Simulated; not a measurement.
# Effective band structure of OsSi with a Os vacancy

Wanted: the spectral function A(k,E) of OsSi with a Os vacancy along the parent's path. Spin–orbit coupling is left out of the bands throughout.

Main program and level: unnamed code; DFT, PBEsol, plane-wave PAW, default files, scalar-relativistic.

Report form: the programs' logs are mostly left out.

## Step 1: The host crystal

It takes space group Pm-3m (No. 221, cubic). Conventional cell: a = 2.938 Å, b = 2.938 Å, c = 2.938 Å, α = 90.00°, β = 90.00°, γ = 90.00°. Nearest to Os lie 8 Si at 2.54 Å. Nearest to Si lie 8 Os at 2.54 Å. Farther neighbours are not listed.

Structure file:

```cif
data_structure
_symmetry_space_group_name_H-M 'P 1'
_symmetry_Int_Tables_number 1
_cell_length_a 2.9378
_cell_length_b 2.9378
_cell_length_c 2.9378
_cell_angle_alpha 90.000
_cell_angle_beta 90.000
_cell_angle_gamma 90.000
_cell_volume 25.35
loop_
_atom_site_label
_atom_site_type_symbol
_atom_site_fract_x
_atom_site_fract_y
_atom_site_fract_z
_atom_site_occupancy
Os1 Os 0.00000 0.00000 0.00000 1
Si2 Si 0.50000 0.50000 0.50000 1
```

## Step 2: The host crystal

The perfect host is the reference for the supercell.

Input file input.yaml:

```yaml
crystal:
  lattice:
    - [2.937789, 0.0, 0.0]
    - [0.0, 2.937789, 0.0]
    - [0.0, 0.0, 2.937789]
  atoms:
    - { symbol: Os, position: [0.0, 0.0, 0.0] }
    - { symbol: Si, position: [0.5, 0.5, 0.5] }
kpoints:
  mp_grid: { grid: [8, 8, 8] }
scf:
  occupations: { method: fermi_dirac, width: 0.05 }
  n_extra_bands: 4
hamiltonian:
  xc: pbesol
  pseudopotentials: { kind: paw }
output:
  forces: true
  stress: true
```

Command:

```sh
dft run input.yaml --threads 4 --pin off --max-ram 10240MiB --backend cpu --events-out ev --progress --plain --runs-dir out
```

Run time: 0.45 s. Hardware: 4 threads of Intel Xeon at 2.60GHz (Ice Lake), shared host; peak memory 0.35 GiB; 1 s of CPU time.

Numbers from this step:

```
free energy             : -11873.3865 eV
energy at zero smearing : -11873.3855 eV
smearing term TS        : 0.002159 eV
Fermi energy            : 20.73 eV
symmetry operations     : 48
pressure                : -1.709 GPa
```

At -1.7 GPa the cell is away from the equilibrium volume of this level: left free, it would shrink.

## Step 3: Relaxation

System of this step: Si8Os7. The cell holds 15 atoms: 7 Os and 8 Si. Its edges and angles: a = 5.876 Å, b = 5.876 Å, c = 5.876 Å, α = 90.0°, β = 90.0°, γ = 90.0°. It derives from SiOs. How the cell was made: vacancy; removed: Os. Nearest the centre at fractional (0.000, 0.000, 0.000): Si8 at 2.54 Å, Si15 at 2.54 Å, Si14 at 2.54 Å, Si13 at 2.54 Å, Si12 at 2.54 Å, Si11 at 2.54 Å, Si10 at 2.54 Å, Si9 at 2.54 Å.

Atoms near a foreign or missing neighbour move off the ideal sites, so they are relaxed first.

Input file input.yaml:

```yaml
crystal:
  lattice:
    - [5.875578, 0.0, 0.0]
    - [0.0, 5.875578, 0.0]
    - [0.0, 0.0, 5.875578]
  atoms:
    - { symbol: Os, position: [0.0, 0.0, 0.5] }
    - { symbol: Os, position: [0.0, 0.5, 0.0] }
    - { symbol: Os, position: [0.0, 0.5, 0.5] }
    - { symbol: Os, position: [0.5, 0.0, 0.0] }
    - { symbol: Os, position: [0.5, 0.0, 0.5] }
    - { symbol: Os, position: [0.5, 0.5, 0.0] }
    - { symbol: Os, position: [0.5, 0.5, 0.5] }
    - { symbol: Si, position: [0.25, 0.25, 0.25] }
    - { symbol: Si, position: [0.25, 0.25, 0.75] }
    - { symbol: Si, position: [0.25, 0.75, 0.25] }
    - { symbol: Si, position: [0.25, 0.75, 0.75] }
    - { symbol: Si, position: [0.75, 0.25, 0.25] }
    - { symbol: Si, position: [0.75, 0.25, 0.75] }
    - { symbol: Si, position: [0.75, 0.75, 0.25] }
    - { symbol: Si, position: [0.75, 0.75, 0.75] }
kpoints:
  mp_grid: { grid: [6, 6, 6] }
scf:
  occupations: { method: fermi_dirac, width: 0.05 }
  n_extra_bands: 17
hamiltonian:
  xc: pbesol
  pseudopotentials: { kind: paw }
output:
  forces: true
relax:
  f_tol: 0.04
  max_steps: 40
```

It took 10 s on 4 threads; peak memory 0.89 GiB.

Relaxation path:

```csv
step,energy less that of the first step (eV),largest force component (eV/Å)
1,0.0000,0.2699
2,-0.0441,0.0889
3,-0.0499,0.0009
```

The run keeps the 48 symmetry operations that it works with, so distortions that break them were not tested.

The atoms that moved most (Å):

```csv
atom,dx,dy,dz,length
Si8,-0.016,-0.016,-0.016,0.027
Si12,0.016,-0.016,-0.016,0.027
Si10,-0.016,0.016,-0.016,0.027
Si9,-0.016,-0.016,0.016,0.027
Si11,-0.016,0.016,0.016,0.027
Si13,0.016,-0.016,0.016,0.027
Si14,0.016,0.016,-0.016,0.027
Si15,0.016,0.016,0.016,0.027
```

Numbers from this step:

| Property | Result |
| --- | --- |
| free energy | -83733.8228 eV |
| energy at zero smearing | -83733.7980 eV |
| smearing term TS | 0.04963 eV |
| Fermi energy | 18.71 eV |

The relaxation ends 3.3 meV an atom lower, with a largest force component of 9.3e-4 eV/Å.

## Step 4: Effective bands

The supercell folds the bands of 8 small cells together. Projecting each state on the small cell's wave vectors undoes that and gives the initial-state part of what angle-resolved photoemission maps, without matrix elements.

Input file input.yaml:

```yaml
crystal:
  lattice:
    - [5.875578, 0.0, 0.0]
    - [0.0, 5.875578, 0.0]
    - [0.0, 0.0, 5.875578]
  atoms:
    - { symbol: Os, position: [0.0, 0.0, 0.5] }
    - { symbol: Os, position: [0.0, 0.5, 0.0] }
    - { symbol: Os, position: [0.0, 0.5, 0.5] }
    - { symbol: Os, position: [0.5, 0.0, 0.0] }
    - { symbol: Os, position: [0.5, 0.0, 0.5] }
    - { symbol: Os, position: [0.5, 0.5, 0.0] }
    - { symbol: Os, position: [0.5, 0.5, 0.5] }
    - { symbol: Si, position: [0.2473418151, 0.2473418151, 0.2473418151] }
    - { symbol: Si, position: [0.2473418151, 0.2473418151, 0.7526581849] }
    - { symbol: Si, position: [0.2473418151, 0.7526581849, 0.2473418151] }
    - { symbol: Si, position: [0.2473418151, 0.7526581849, 0.7526581849] }
    - { symbol: Si, position: [0.7526581849, 0.2473418151, 0.2473418151] }
    - { symbol: Si, position: [0.7526581849, 0.2473418151, 0.7526581849] }
    - { symbol: Si, position: [0.7526581849, 0.7526581849, 0.2473418151] }
    - { symbol: Si, position: [0.7526581849, 0.7526581849, 0.7526581849] }
kpoints:
  mp_grid: { grid: [6, 6, 6] }
scf:
  occupations: { method: fermi_dirac, width: 0.05 }
  n_extra_bands: 17
hamiltonian:
  xc: pbesol
  pseudopotentials: { kind: paw }
output:
  forces: true
  stress: true
  dos:
    projected: true
    de: 0.05
    e_range: [-30, 12]
    method: { smearing: { sigma: 0.1, scheme: gaussian } }
  eigenstates:
    kpoints:
      - [0.0, 0.0, 0.0]
      - [0.0, 0.16666667, 0.0]
      - [0.0, 0.33333333, 0.0]
      - [0.0, 0.5, 0.0]
      - [0.0, -0.33333333, 0.0]
      - [0.0, -0.16666667, 0.0]
      # [... 31 more points ...]
      - [0.0, 0.0, 0.33333333]
      - [0.0, 0.0, 0.16666667]
    e_range: [-9.0, 4.0]
    unfold: { supercell_matrix: [[2, 0, 0], [0, 2, 0], [0, 0, 2]] }
```

Wall time 13 s (4 threads); peak memory 1 GiB; 48 s of CPU time.

This step gave:

```yaml
pressure: -5.271 GPa
zero_of_energy: Fermi level
share_of_occupied_states_in_no_projected_shell: 0.0189 of the occupied states in the window
dos_at_the_fermi_level: 6.123 states/eV/cell
```

A(k,E), total over k along the path and E. Zero: Fermi level.

Ten even steps from '_' (0.01 eV⁻¹) to '@' (3.17 eV⁻¹), each cell a mean:
```
..--________..--==::::......::++==__..--..__________::::::++
##::________________..__==##%%::______**--________++::__....
**..__________________==##**--____..__::**::--..__--++______
__..__..----::::::..::::______________++::..::::--++==--==--
__::::..____..____....____________..__==--::________::--::__
____..__________________________........::__________::--____
::........________________::______..**____++..________==____
--::....::..____________----::______..____::..__::____..--__
====..____::......__..------==______::____..::....____..--..
::==..______::....::------::==::__--++____--..::____........
....++::......==++==--::......==--++..____::::--..........==
____::==::::----::--....______--==..__::--__==::--..--..__..
______--++++::____..::..______..--..__::..____..====__..____
__________--++==--::____________..____________--..______..::
____..........==**==::..______::::____________::::______::##
--++::....____..::__--**++--****++__________....________--==
==::::________....__..__..==..__--==__________________..++..
____..________......::____________==::____--::________==____
____....____..____::..____________..**--==++--____..++==____
____________________________________..@@%%________**##______
______::____..______________________::__..::__..____....____
________..::________________________..____::__::..____..____
```
Columns: k along the path (Å⁻¹) from 0 to 8.09 (not evenly spaced); rows upwards: E (eV) from -8.7 to 3.47.

Peaks of A(k,E) at the labelled points: for each region the eleven nearest the zero at most, each over 6 % of that point's highest, less those above the energy where the solved bands run out; weight and spread sum the levels within three half widths or 0.3 eV, so near peaks share levels. Peaks of the spectral function:

```csv
point,weight on,E (eV),A (1/eV),weight near the peak,rms spread of levels (eV)
Γ,total,-5.66,4.686,1.171,0
Γ,total,-5.06,1.803,0.438,0.028
Γ,total,-2.38,1.072,0.258,0
Γ,total,-1.44,4.38,1.091,0
Γ,total,-0.34,4.828,1.219,0
Γ,total,2.4,9.997,2.968,0.047
Γ,total,3.34,0.804,0.18,0.002
X,total,-8.58,1.239,0.313,0
X,total,-5.06,1.149,0.283,0.045
X,total,-4.66,1.404,0.347,0.036
X,total,-3.54,4.012,0.996,0.002
X,total,-3.08,2.803,0.668,0
X,total,-2.38,1.543,0.374,0.013
X,total,-1.44,1.022,0.247,0
X,total,-0.34,2.302,0.581,0
X,total,1.56,1.745,0.756,0.118
X,total,1.78,1.492,0.703,0.11
X,total,3.36,0.632,0.16,0.008
M,total,-5.66,1.159,0.274,0
M,total,-5.06,1.33,0.569,0.107
M,total,-4.84,1.812,1.568,0.184
M,total,-4.58,4.347,1.315,0.112
M,total,-4.26,4.162,0.981,0
M,total,-3.08,1.399,0.32,0
M,total,-2.5,4.149,1.166,0.047
M,total,-1.44,1.561,0.382,0
M,total,1.44,2.238,0.745,0.051
M,total,3.36,5.49,1.402,0.008
R,total,-7.18,11.01,2.767,0
R,total,-3.4,3.967,0.994,0.001
R,total,1.54,4.47,1.474,0.049
R,total,2.5,9.925,2.929,0.047
```

The DOS has structure finer than the step of the table below, so its rows give means over 0.5 eV, whole bins alone (the curve runs from -15.5 to 3.58 eV). Peaks (eV: height): total -5.12: 14.6, -3.42: 13.3, -2.42: 17.8, 1.48: 17.3; Os 5d -5.12: 10.7, -3.42: 10.5, -2.33: 14.4, 1.48: 11.8; Si 3p -6.62: 4.73, -5.53: 3.51, -4.62: 4.41, 1.57: 3.83; Si 3s -11.53: 1.58, -10.62: 2.00, -9.53: 5.98, 3.17: 2.24; Os 6s -12.62: 0.774, -11.53: 0.924, -6.83: 0.760, 3.38: 1.43.

* holds the states left over by the projection beside any projected weight of its own. DOS against E, zero at the Fermi level; means over each step; values in states/eV/cell:

```csv
E (eV),total,Os 5d,Si 3p,Si 3s,Os 6s,Os 6p*
-14.5,0,0,0,0,0,0
-14.0,0.0562,7.1e-5,0.00130,0.0248,0.0298,4.6e-5
-13.5,0.591,0.00129,0.0393,0.259,0.289,0.00160
-13.0,1.09,0.00636,0.140,0.470,0.465,0.00621
-12.5,1.45,0.0185,0.263,0.623,0.526,0.0126
-12.0,1.62,0.0431,0.348,0.711,0.500,0.0198
-11.5,2.41,0.0993,0.576,1.08,0.627,0.0357
-11.0,2.17,0.153,0.548,1.00,0.430,0.0392
-10.5,3.41,0.347,0.817,1.67,0.510,0.0629
-10.0,5.14,1.02,1.01,2.62,0.397,0.0961
-9.5,8.80,2.88,1.06,4.58,0.141,0.132
-9.0,3.09,1.14,0.680,1.14,0.0997,0.0306
-8.5,2.23,0.786,0.712,0.564,0.150,0.0183
-8.0,2.45,0.748,0.952,0.488,0.227,0.0323
-7.5,3.06,0.932,1.34,0.384,0.348,0.0478
-7.0,5.63,2.32,2.47,0.294,0.471,0.0750
-6.5,10.6,4.88,4.44,0.512,0.589,0.149
-6.0,8.99,4.48,3.70,0.320,0.360,0.142
-5.5,7.91,4.66,2.73,0.222,0.115,0.182
-5.0,11.1,7.31,3.42,0.0777,0.0596,0.253
-4.5,10.4,6.18,3.82,0.0521,0.0580,0.251
-4.0,6.52,4.59,1.60,0.0494,0.147,0.139
-3.5,10.1,7.92,1.46,0.114,0.378,0.196
-3.0,12.8,10.0,1.82,0.210,0.524,0.277
-2.5,15.9,12.6,2.10,0.314,0.465,0.406
-2.0,15.0,12.2,1.65,0.283,0.338,0.573
-1.5,10.4,8.17,1.38,0.385,0.113,0.379
-1.0,7.41,4.93,1.40,0.375,0.263,0.440
-0.5,3.47,2.26,0.610,0.343,0.0762,0.180
0.0,5.62,2.67,1.54,0.683,0.136,0.594
0.5,3.73,1.47,0.980,0.836,0.130,0.316
1.0,5.63,2.36,1.68,1.05,0.174,0.366
1.5,13.1,8.45,3.01,1.07,0.296,0.273
2.0,7.46,3.69,2.26,0.794,0.290,0.426
2.5,4.46,1.45,1.70,0.888,0.162,0.261
3.0,7.50,2.20,2.39,1.72,0.597,0.584
```

Sums over each group's atoms; a table of it gives point samples, which can step over narrow peaks. The DOS of the group by E, zero at the Fermi level; 7 of 8 lines; values in states/eV:

```csv
E (eV),Os1: Os 5d,Os3: Os 5d,Si8: Si 3p,Si8: Si 3s,Os7: Os 5d,Os1: Os 6s,Os3: Os 6s
-15,0,0,0,0,0,0,0
-14,3.7e-5,0,5.1e-4,0.0138,0,0.00696,0.00745
-13,0.00372,0.00211,0.147,0.506,5.2e-4,0.197,0.230
-12,0.0205,0.0176,0.334,0.677,0.00375,0.212,0.215
-11,0.0649,0.0543,0.553,1.03,0.0292,0.198,0.160
-10,0.347,0.439,1.02,2.54,0.139,0.165,0.163
-9,0.356,0.495,0.639,1.06,0.220,0.0361,0.0397
-8,0.310,0.322,0.928,0.507,0.0964,0.0700,0.111
-7,0.942,0.993,2.34,0.242,0.237,0.202,0.211
-6,2.20,1.96,3.70,0.300,0.400,0.105,0.151
-5,2.69,3.20,3.48,0.0762,1.47,0.0245,0.0171
-4,1.38,2.18,1.41,0.0467,0.905,0.0598,0.0643
-3,4.83,3.61,1.82,0.214,1.77,0.279,0.175
-2,6.10,4.73,1.67,0.309,1.65,0.170,0.147
-1,1.76,2.55,1.53,0.383,0.878,0.194,0.0816
0,1.46,1.11,1.57,0.651,0.137,0.0956,0.0352
1,0.772,1.07,1.64,0.960,0.283,0.0173,0.129
2,1.56,1.71,2.26,0.811,0.328,0.0872,0.183
3,0.889,0.888,2.34,1.73,0.373,0.179,0.392
```

This run's widths, added to any smearing of the DOS itself: Gaussian 0.45 eV, Lorentzian 0.2 eV. The intensity by binding energy, zero at the Fermi level; values in % of the maximum within 13 eV:

```csv
binding energy (eV),21.2 eV,100 eV,1486.7 eV,2150 eV,8047.8 eV
-1.0,1.20,1.32,1.22,1.21,1.22
-0.5,2.38,2.74,2.44,2.43,2.44
0.0,10.1,12.7,10.6,10.5,10.6
0.5,21.9,24.5,22.5,22.4,22.5
1.0,41.6,44.5,42.1,42.0,42.3
1.5,66.1,67.5,66.3,66.2,65.9
2.0,93.1,92.7,93.0,93.0,92.9
2.5,96.9,97.7,97.0,97.0,97.1
3.0,80.1,81.4,80.3,80.3,80.7
3.5,62.6,63.8,62.6,62.6,62.8
4.0,43.2,47.2,43.1,42.9,42.7
4.5,50.0,59.3,49.6,49.3,48.5
5.0,56.1,64.7,55.8,55.4,54.6
5.5,42.7,51.7,42.9,42.6,42.2
6.0,37.8,50.3,38.6,38.1,38.5
6.5,37.9,52.8,39.2,38.7,39.7
7.0,21.7,31.8,22.9,22.6,23.7
7.5,10.4,17.4,11.7,11.4,12.4
8.0,8.15,14.3,9.59,9.33,10.1
8.5,8.01,13.8,9.71,9.41,9.95
9.0,11.8,21.0,15.2,14.7,15.2
9.5,20.7,40.4,29.1,27.8,28.9
10.0,11.3,27.2,17.8,16.8,18.6
10.5,4.90,16.1,9.40,8.79,10.8
11.0,2.38,10.6,5.93,5.55,7.42
11.5,-,9.14,4.99,4.67,6.90
12.0,-,6.55,3.64,3.42,5.39
12.5,-,5.10,2.92,2.77,4.68
13.0,-,3.73,2.28,2.18,3.88
13.5,-,2.15,1.42,1.37,2.47
14.0,-,0.735,0.511,0.494,0.788
14.5,-,0.349,0.250,0.242,0.310
15.0,-,0.264,0.194,0.189,0.225
15.5,-,0.218,0.163,0.159,0.183
```

Maxima picked by a test of local sharpness, so broad peaks and shoulders can be missing; peaks within 0.45 eV of a curve's cut are left out. Valence peaks, by row:

```csv
photon energy (eV),binding energy (eV),height (% of the maximum within 13 eV),main shell,its share (%)
21.2,9.5,20.91,Os 5d,89.94
21.2,6.25,39.19,Os 5d,95.71
21.2,5.1,57.22,Os 5d,97.62
21.2,2.3,100,Os 5d,98.77
100,9.55,41.09,Si 3s,47.59
100,6.35,53.67,Os 5d,63.48
100,5.1,65.27,Os 5d,78.05
100,2.3,100,Os 5d,90.08
1487,9.55,29.47,Os 5d,62.92
1487,6.3,40.29,Os 5d,92.09
1487,5.1,56.93,Os 5d,97.12
1487,2.3,100,Os 5d,97.76
2150,9.55,28.1,Os 5d,66.16
2150,6.3,39.79,Os 5d,93.47
2150,5.1,56.62,Os 5d,97.89
2150,2.3,100,Os 5d,98.01
8048,9.55,29.34,Os 5d,62.25
8048,6.3,40.53,Os 5d,90.16
8048,5.1,55.77,Os 5d,97.63
8048,2.3,100,Os 5d,96.28
```

[end of part 1 of 2]

[Logs are printed without paths, hosts, clocks, repeated set-up lines and the standing remarks that a program may print on its own settings, such as how far it seeks lower states.]

[Hosts, paths, dates, database ids (printed as entryN), source tags and the programs' standing remarks are cut or masked in the printed files.]

[Maps of the electrostatic potential energy from the program leave out the sawtooth potential of an applied field or a dipole correction, so their vacuum need not be flat; work functions include it.]
